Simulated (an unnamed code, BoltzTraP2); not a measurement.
# BaTe: deformation potentials from strained cells

What does a small strain do to the gap and valleys of BaTe? The cell was relaxed beforehand at this level; its volume lies 11.1 % over that of the starting entry.

Method: DFT PBE, scalar-relativistic, plane waves, PAW, in the unnamed code.

The database entry behind the starting cell differs from later determinations by our own check (about 2.5 % short), so it need not match the best structure at ambient conditions.

### 1. The starting structure

It takes space group Fm-3m (No. 225, cubic). The conventional cell has a = 7.065 Å, b = 7.065 Å, c = 7.065 Å, α = 90.00°, β = 90.00°, γ = 90.00°. Ba has 6 Te at 3.53 Å nearest. Nearest to Te lie 6 Ba at 3.53 Å. Farther neighbours and most contacts between anions are not listed.

As a file:

```cif
data_structure
_symmetry_space_group_name_H-M 'Fm-3m'
_symmetry_Int_Tables_number 225
_cell_length_a 7.0645
_cell_length_b 7.0645
_cell_length_c 7.0645
_cell_angle_alpha 90.000
_cell_angle_beta 90.000
_cell_angle_gamma 90.000
_cell_volume 352.57
loop_
_atom_site_label
_atom_site_type_symbol
_atom_site_symmetry_multiplicity
_atom_site_Wyckoff_symbol
_atom_site_fract_x
_atom_site_fract_y
_atom_site_fract_z
_atom_site_occupancy
Ba1 Ba 4 a 0.00000 0.00000 0.00000 1
Te1 Te 4 b 0.50000 0.00000 0.00000 1
```

### 2. Tight relaxation

The runs that follow take small differences, which need a base closer to rest than an ordinary relaxation gives.

Contents of input.yaml:

```yaml
crystal:
  lattice:
    - [0.0, 3.5322558747, 3.5322558747]
    - [3.5322558747, 0.0, 3.5322558747]
    - [3.5322558747, 3.5322558747, 0.0]
  atoms:
    - { symbol: Ba, position: [0.0, 0.0, 0.0] }
    - { symbol: Te, position: [0.5, 0.5, 0.5] }
kpoints:
  mp_grid: { grid: [8, 8, 8] }
hamiltonian:
  xc: pbe
scf:
  occupations: { method: fixed }
output:
  forces: true
  stress: true
  eigenvalues: true
relax:
  adjacent_minimum: "off"
  f_tol: 0.001
  max_steps: 60
  cell: { stress_tol: 0.01 }
```

On the command line:

```sh
> dft run input.yaml --threads 2 --pin off --max-ram 5120MiB --backend cpu --events-out ev --progress --plain --runs-dir out
```

Numbers of over 12 decimals in the logs are rounded to 6 here.

Output:

```text
Engine: dft, aarch64-unknown-linux-gnu
Pseudopotentials: kind: paw
Pseudopotential: Ba, paw, valence charge 10, recommended cutoff 420 eV (normal), Ba.paw
Pseudopotential: Te, paw, valence charge 16, recommended cutoff 420 eV (normal), Te.paw
Functional definition: PBE
  parameter kappa = 0.804
  parameter beta = 0.066725
  exchange = pbe_x(kappa = kappa, mu = beta*pi^2/3)
[...]
--- Relaxed structure (1 steps of the walk, 1 accepted, 1 SCFs on fresh bases) ---
  F+E_penalty+E_count = -12933.13805434 eV   max|allowed force component| = 4.654e-29 eV/Å   (the final SCF, on the basis selected at the relaxed cell)
  cell:  # Å, volume = 88.1427 Å³
    - [0.0, 3.5322558747, 3.5322558747]
    - [3.5322558747, 0.0, 3.5322558747]
    - [3.5322558747, 3.5322558747, 0.0]
  atoms:
    - { symbol: Ba, position: [0.0, 0.0, 0.0] }
    - { symbol: Te, position: [0.500000, 0.500000, 0.500000] }
[key lines of the parts left out:]
SCF converged after 7 iterations
Free energy (F): -12933.138054 eV
Fermi energy:    6.109701 eV
P = ⅓ Tr σ = -0.0002 GPa (-0.002 kbar)
```

It took 3.6 s on 2 threads of Arm Neoverse V2, shared host; peak memory 0.38 GiB.

Little changed from the start: no atom moved by 0.005 Å and no cell edge by 0.1 %.

This step gave:

| Quantity | Value |
| --- | --- |
| free energy | -12933.1381 eV |
| pressure | -2.28e-4 GPa |
| energy per atom | -6466.5690 eV |
| volume per atom | 44.07 Å³ |
| VBM k | 0, 0, 0 |
| CBM k | 0, -0.5, -0.5 |
| gap on the ground-state mesh | 1.655 eV |
| direct gap on the ground-state mesh | 2.009 eV |

### 3. Curvature at the band edges

Central differences along 13 directions give the curvature at each extremum. Two step lengths are used, which the caption names.

input.yaml, the sections that differ from step 2:

```yaml
scf:
  occupations: { method: gaussian, width: 0.01 }
  n_extra_bands: 8
output:
  eigenvalues: true
  eigenstates:
    kpoints:
      - [0.0, -0.5, -0.5]
      - [0.0, -0.495502592, -0.495502592]
      - [0.004497408, -0.5, -0.495502592]
      - [0.004497408, -0.495502592, -0.5]
      - [0.003180148, -0.496819852, -0.493639705]
      - [-0.003180148, -0.496819852, -0.5]
      - [0.003180148, -0.493639705, -0.496819852]
      - [-0.003180148, -0.5, -0.496819852]
      [... 98 more points cut here ...]
checkpoint:
  read: start.run
  write: ck
  compress: false
  write_wavefunctions: false
  write_every: 100000
# crystal, kpoints, hamiltonian: as in step 2
# relax: removed
```

Output:

```text
Warning: checkpoint.read: basis.xc_grid differs: saved 2, current 1 (points along each axis for each point of the dense box; where the key is left out runs that use forces, runs that use the stress, dielectric runs by a finite field, finite-displacement phonons, runs of phonons.displacement_patterns under a GGA or a meta-GGA, phonons by method: dfpt, dielectric runs by the response, runs on support functions, runs on [...]
[...]
--- Band table (eV; the first three rows and the last of 29) ---
  k-point 0: bands = [... 9 lower, -3.3220, 6.1097, 6.1097, 6.1097, 8.9810, 9.1308, 9.1308, 9.1308, ... 4 higher]
  k-point 1: bands = [... 9 lower, -3.2204, 5.6312, 5.9042, 5.9042, 9.1115, 9.3128, 9.3128, 9.6450, ... 4 higher]
  k-point 2: bands = [... 9 lower, -2.9845, 4.8317, 5.5131, 5.5131, 9.2597, 9.8012, 9.8012, 10.8581, ... 4 higher]
  k-point 28: bands = [... 9 lower, -2.9473, 4.9296, 5.2365, 5.2365, 9.6328, 9.6328, 10.9179, 11.1968, ... 4 higher]
[key lines of the parts left out:]
SCF converged after 3 iterations
Free energy (F): -12933.138065 eV
Fermi energy:    6.937263 eV
```

Run time: 5.8 s. Hardware: 2 threads; peak memory 0.36 GiB.

This step gave:

```yaml
gap: 1.655 eV
least_direct_gap_at_the_extrema: 2.009 eV
```

Principal masses from central differences at 0.008 and 0.03 1/Å; none where several bands meet, where no mass tensor could be fitted or where the gap at the point is too small for a parabola. Band extrema:

| band | point | k1 | k2 | k3 | valleys in the zone | degeneracy | E - E_VBM (eV) | direct gap there (eV) | m1 (m_e) | m2 (m_e) | m3 (m_e) | DOS mass of one valley (m_e) | conductivity mass (m_e) | non-parabolicity (1/eV) |
| --- | --- | --- | --- | --- | --- | --- | --- | --- | --- | --- | --- | --- | --- | --- |
| conduction | X | 0 | -0.5 | -0.5 | 3 | 1 | 1.655 | 2.009 | 0.282 | 0.282 | 1.33 | 0.473 | 0.382 | - |
| valence | Γ | 0 | 0 | 0 | 1 | 3 | 0 | 2.871 | - | - | - | - | - | - |

The refined gap is 1.655 eV, within a few meV of the value on the ground-state mesh. The valence top is threefold here, which spin–orbit coupling would split.

### 4. Strained cell: uniform, +0.5 %

Uniform scaling of the cell gives the volume potentials and the stiffness against it.

The cell differs from the one that the last finished run ended in (a 4.995 → 5.020 Å, b 4.995 → 5.020 Å, c 4.995 → 5.020 Å).

Contents of input.yaml:

```yaml
crystal:
  lattice:
    - [0.0, 3.5499171541, 3.5499171541]
    - [3.5499171541, 0.0, 3.5499171541]
    - [3.5499171541, 3.5499171541, 0.0]
  atoms:
    - { symbol: Ba, position: [0.0, 0.0, 0.0] }
    - { symbol: Te, position: [0.5, 0.5, 0.5] }
kpoints:
  mp_grid: { grid: [6, 6, 6] }
hamiltonian:
  xc: pbe
scf:
  occupations: { method: gaussian, width: 0.01 }
  n_extra_bands: 8
output:
  forces: true
  stress: true
  eigenvalues: true
  eigenstates:
    kpoints: [[0.0, 0.5, 0.5], [0.5, 0.0, 0.5], [0.5, 0.5, 0.0], [0.0, 0.0, 0.0]]
  write_potential: true
  volumetric_format: npy
```

Output:

```text
[...]
Crystal: 2 atoms, lattice volume = 89.471 Å³
Basis set: ecut = 420 eV, 1807 PW (Γ), exchange–correlation on 72×72×72 points (8 copies of the dense FFT grid, shifted against one another)
Bands: 21, of which v1, the nominal top of the filled ones, is band 13 counted from 1 (12 counted from 0)
Symmetry: 48 space group operations
[...]
k-points: 16 of 216
[...]
k-point 0: bands = [... 9 lower, -3.4401, 5.9620, 5.9620, 5.9620, 8.7744, 8.9866, 8.9866, 8.9866, ... 4 higher]
  k-point 1: bands = [... 9 lower, -3.2790, 5.2267, 5.6394, 5.6394, 8.9820, 9.2953, 9.2953, 9.8237, ... 4 higher]
  k-point 2: bands = [... 9 lower, -2.9701, 4.2764, 5.1640, 5.1640, 9.3624, 10.0954, 10.0954, 11.1843, ... 4 higher]
  k-point 15: bands = [... 9 lower, -3.1245, 4.9792, 4.9809, 5.2797, 8.5876, 10.4444, 10.6073, 11.1421, ... 4 higher]
[key lines of the parts left out:]
SCF converged after 6 iterations
Free energy (F): -12933.135973 eV
Fermi energy:    6.802956 eV
P = ⅓ Tr σ = -0.4118 GPa (-4.118 kbar)
```

The job ended after 1.7 s (2 threads; peak memory 0.35 GiB; 3 s of CPU time).

From the run's Fermi level; bands 1 to 13 are filled. Levels at the listed points:

| k1 | k2 | k3 | band 11 (eV) | band 12 (eV) | band 13 (eV) | band 14 (eV) | band 15 (eV) | band 16 (eV) |
| --- | --- | --- | --- | --- | --- | --- | --- | --- |
| 0 | 0.5 | 0.5 | -1.899 | -1.195 | -1.195 | 0.841 | 3.596 | 3.691 |
| 0.5 | 0 | 0.5 | -1.899 | -1.195 | -1.195 | 0.841 | 3.596 | 3.691 |
| 0.5 | 0.5 | 0 | -1.899 | -1.195 | -1.195 | 0.841 | 3.596 | 3.691 |
| 0 | 0 | 0 | -0.841 | -0.841 | -0.841 | 1.971 | 2.184 | 2.184 |

The pressure is -0.41 GPa.

The run ends at a pressure of -0.41 GPa.

### 5. Strained cell: uniform, -0.5 %

The opposite sign, so that central differences cancel the even orders.

The cell differs from the one that the last finished run ended in (a 5.020 → 4.970 Å, b 5.020 → 4.970 Å, c 5.020 → 4.970 Å).

input.yaml, as its differences from that of step 4:

```diff
@@ -2,5 +2,5 @@
   lattice:
-    - [0.0, 3.5499171541, 3.5499171541]
-    - [3.5499171541, 0.0, 3.5499171541]
-    - [3.5499171541, 3.5499171541, 0.0]
+    - [0.0, 3.5145945953, 3.5145945953]
+    - [3.5145945953, 0.0, 3.5145945953]
+    - [3.5145945953, 3.5145945953, 0.0]
   atoms:
```

Output:

```text
[...]
Crystal: 2 atoms, lattice volume = 86.827 Å³
Basis set: ecut = 420 eV, 1687 PW (Γ), exchange–correlation on 72×72×72 points (8 copies of the dense FFT grid, shifted against one another)
Bands: 21, of which v1, the nominal top of the filled ones, is band 13 counted from 1 (12 counted from 0)
Symmetry: 48 space group operations
[...]
k-points: 16 of 216
[...]
k-point 0: bands = [... 9 lower, -3.1998, 6.2619, 6.2619, 6.2619, 9.1930, 9.2774, 9.2774, 9.2774, ... 4 higher]
  k-point 1: bands = [... 9 lower, -3.0163, 5.5025, 5.9193, 5.9193, 9.2904, 9.5968, 9.5968, 10.2496, ... 4 higher]
  k-point 2: bands = [... 9 lower, -2.6696, 4.5168, 5.4195, 5.4195, 9.6792, 10.4266, 10.4266, 11.6227, ... 4 higher]
  k-point 15: bands = [... 9 lower, -2.8555, 5.2426, 5.2671, 5.5665, 8.8697, 10.7916, 10.9990, 11.5650, ... 4 higher]
[key lines of the parts left out:]
SCF converged after 6 iterations
Free energy (F): -12933.135860 eV
Fermi energy:    7.074928 eV
P = ⅓ Tr σ = 0.4476 GPa (4.476 kbar)
```

The job ended after 1.6 s (2 threads; peak memory 0.34 GiB; 3 s of CPU time).

From the run's Fermi level; bands 1 to 13 are filled. Levels at the listed points:

| k1 | k2 | k3 | band 11 (eV) | band 12 (eV) | band 13 (eV) | band 14 (eV) | band 15 (eV) | band 16 (eV) |
| --- | --- | --- | --- | --- | --- | --- | --- | --- |
| 0 | 0.5 | 0.5 | -1.879 | -1.167 | -1.167 | 0.813 | 3.681 | 3.854 |
| 0.5 | 0 | 0.5 | -1.879 | -1.167 | -1.167 | 0.813 | 3.681 | 3.854 |
| 0.5 | 0.5 | 0 | -1.879 | -1.167 | -1.167 | 0.813 | 3.681 | 3.854 |
| 0 | 0 | 0 | -0.813 | -0.813 | -0.813 | 2.118 | 2.202 | 2.202 |

The pressure is 0.45 GPa.

The run ends at a pressure of 0.45 GPa.

### 6. Strained cell: along z, +0.5 %

A stretch along z lowers the symmetry: it can split degenerate edges and shift valleys on the z axis against those on x and y.

The cell differs from the one that the last finished run ended in (a 4.970 → 5.008 Å, b 4.970 → 5.008 Å, c 4.970 → 4.995 Å).

input.yaml, as its differences from that of step 5:

```diff
@@ -2,5 +2,5 @@
   lattice:
-    - [0.0, 3.5145945953, 3.5145945953]
-    - [3.5145945953, 0.0, 3.5145945953]
-    - [3.5145945953, 3.5145945953, 0.0]
+    - [0.0, 3.5322558747, 3.5499171541]
+    - [3.5322558747, 0.0, 3.5499171541]
+    - [3.5322558747, 3.5322558747, 0.0]
   atoms:
```

Output:

```text
[...]
Crystal: 2 atoms, lattice volume = 88.583 Å³
Basis set: ecut = 420 eV, 1775 PW (Γ), exchange–correlation on 72×72×72 points (8 copies of the dense FFT grid, shifted against one another)
Bands: 21, of which v1, the nominal top of the filled ones, is band 13 counted from 1 (12 counted from 0)
Symmetry: 16 space group operations
[...]
k-points: 30 of 216
[...]
k-point 0: bands = [... 9 lower, -3.3611, 6.0539, 6.0640, 6.0640, 8.9108, 9.0625, 9.0927, 9.0927, ... 4 higher]
  k-point 1: bands = [... 9 lower, -3.1928, 5.3174, 5.7296, 5.7334, 9.0838, 9.3873, 9.4026, 9.9610, ... 4 higher]
  k-point 2: bands = [... 9 lower, -2.8717, 4.3554, 5.2478, 5.2482, 9.4670, 10.2024, 10.2073, 11.3272, ... 4 higher]
  k-point 29: bands = [... 9 lower, -3.1674, 4.9872, 5.7141, 5.7141, 7.7246, 10.5100, 10.6398, 11.5770, ... 4 higher]
[key lines of the parts left out:]
SCF converged after 6 iterations
Free energy (F): -12933.137243 eV
Fermi energy:    6.894208 eV
P = ⅓ Tr σ = -0.1365 GPa (-1.365 kbar)
```

Wall time 2.6 s (2 threads); peak memory 0.37 GiB.

From the run's Fermi level; bands 1 to 13 are filled. Levels at the listed points:

| k1 | k2 | k3 | band 11 (eV) | band 12 (eV) | band 13 (eV) | band 14 (eV) | band 15 (eV) | band 16 (eV) |
| --- | --- | --- | --- | --- | --- | --- | --- | --- |
| 0 | 0.5 | 0.5 | -1.888 | -1.195 | -1.188 | 0.8302 | 3.622 | 3.746 |
| 0.5 | 0 | 0.5 | -1.888 | -1.195 | -1.188 | 0.8302 | 3.622 | 3.746 |
| 0.5 | 0.5 | 0 | -1.907 | -1.18 | -1.18 | 0.8304 | 3.616 | 3.746 |
| 0 | 0 | 0 | -0.8403 | -0.8302 | -0.8302 | 2.017 | 2.168 | 2.199 |

At this level the gap is 1.66 eV on the k-mesh of the self-consistent run, which can miss the band edges.

### 7. Strained cell: along z, -0.5 %

The opposite sign, so that central differences cancel the even orders.

The cell differs from the one that the last finished run ended in (a 5.008 → 4.983 Å, b 5.008 → 4.983 Å, γ 59.8 → 60.2°).

input.yaml, as its differences from that of step 6:

```diff
@@ -2,4 +2,4 @@
   lattice:
-    - [0.0, 3.5322558747, 3.5499171541]
-    - [3.5322558747, 0.0, 3.5499171541]
+    - [0.0, 3.5322558747, 3.5145945953]
+    - [3.5322558747, 0.0, 3.5145945953]
     - [3.5322558747, 3.5322558747, 0.0]
```

Output:

```text
[...]
Crystal: 2 atoms, lattice volume = 87.702 Å³
Basis set: ecut = 420 eV, 1719 PW (Γ), exchange–correlation on 72×72×72 points (8 copies of the dense FFT grid, shifted against one another)
Bands: 21, of which v1, the nominal top of the filled ones, is band 13 counted from 1 (12 counted from 0)
Symmetry: 16 space group operations
[...]
k-points: 30 of 216
[...]
k-point 0: bands = [... 9 lower, -3.2809, 6.1570, 6.1570, 6.1679, 9.0502, 9.1693, 9.1693, 9.2000, ... 4 higher]
  k-point 1: bands = [... 9 lower, -3.1052, 5.4093, 5.8227, 5.8269, 9.1866, 9.4876, 9.5034, 10.1028, ... 4 higher]
  k-point 2: bands = [... 9 lower, -2.7715, 4.4355, 5.3331, 5.3333, 9.5726, 10.3128, 10.3176, 11.4733, ... 4 higher]
  k-point 29: bands = [... 9 lower, -3.0823, 5.1103, 5.7989, 5.7989, 7.8055, 10.6426, 10.7791, 11.7416, ... 4 higher]
[key lines of the parts left out:]
SCF converged after 6 iterations
Free energy (F): -12933.137207 eV
Fermi energy:    6.986734 eV
P = ⅓ Tr σ = 0.1498 GPa (1.498 kbar)
```

It took 2.5 s on 2 threads; peak memory 0.37 GiB; 4.8 s of CPU time.

From the run's Fermi level; bands 1 to 13 are filled. Levels at the listed points:

| k1 | k2 | k3 | band 11 (eV) | band 12 (eV) | band 13 (eV) | band 14 (eV) | band 15 (eV) | band 16 (eV) |
| --- | --- | --- | --- | --- | --- | --- | --- | --- |
| 0 | 0.5 | 0.5 | -1.896 | -1.18 | -1.172 | 0.8192 | 3.642 | 3.8 |
| 0.5 | 0 | 0.5 | -1.896 | -1.18 | -1.172 | 0.8192 | 3.642 | 3.8 |
| 0.5 | 0.5 | 0 | -1.876 | -1.188 | -1.188 | 0.8188 | 3.656 | 3.792 |
| 0 | 0 | 0 | -0.8297 | -0.8297 | -0.8188 | 2.063 | 2.183 | 2.183 |

The run ends at a pressure of 0.15 GPa.

(Part 1 of 2 ends here.)

[Launcher and loader lines and one remark on files are left out of these logs.]

[Logs are printed without paths, hosts, clocks, repeated set-up lines and the standing remarks that a program may print on its own settings, such as how far it seeks lower states.]

[Hosts, paths, dates, database ids (printed as entryN), source tags and the programs' standing remarks are cut or masked in the printed files.]
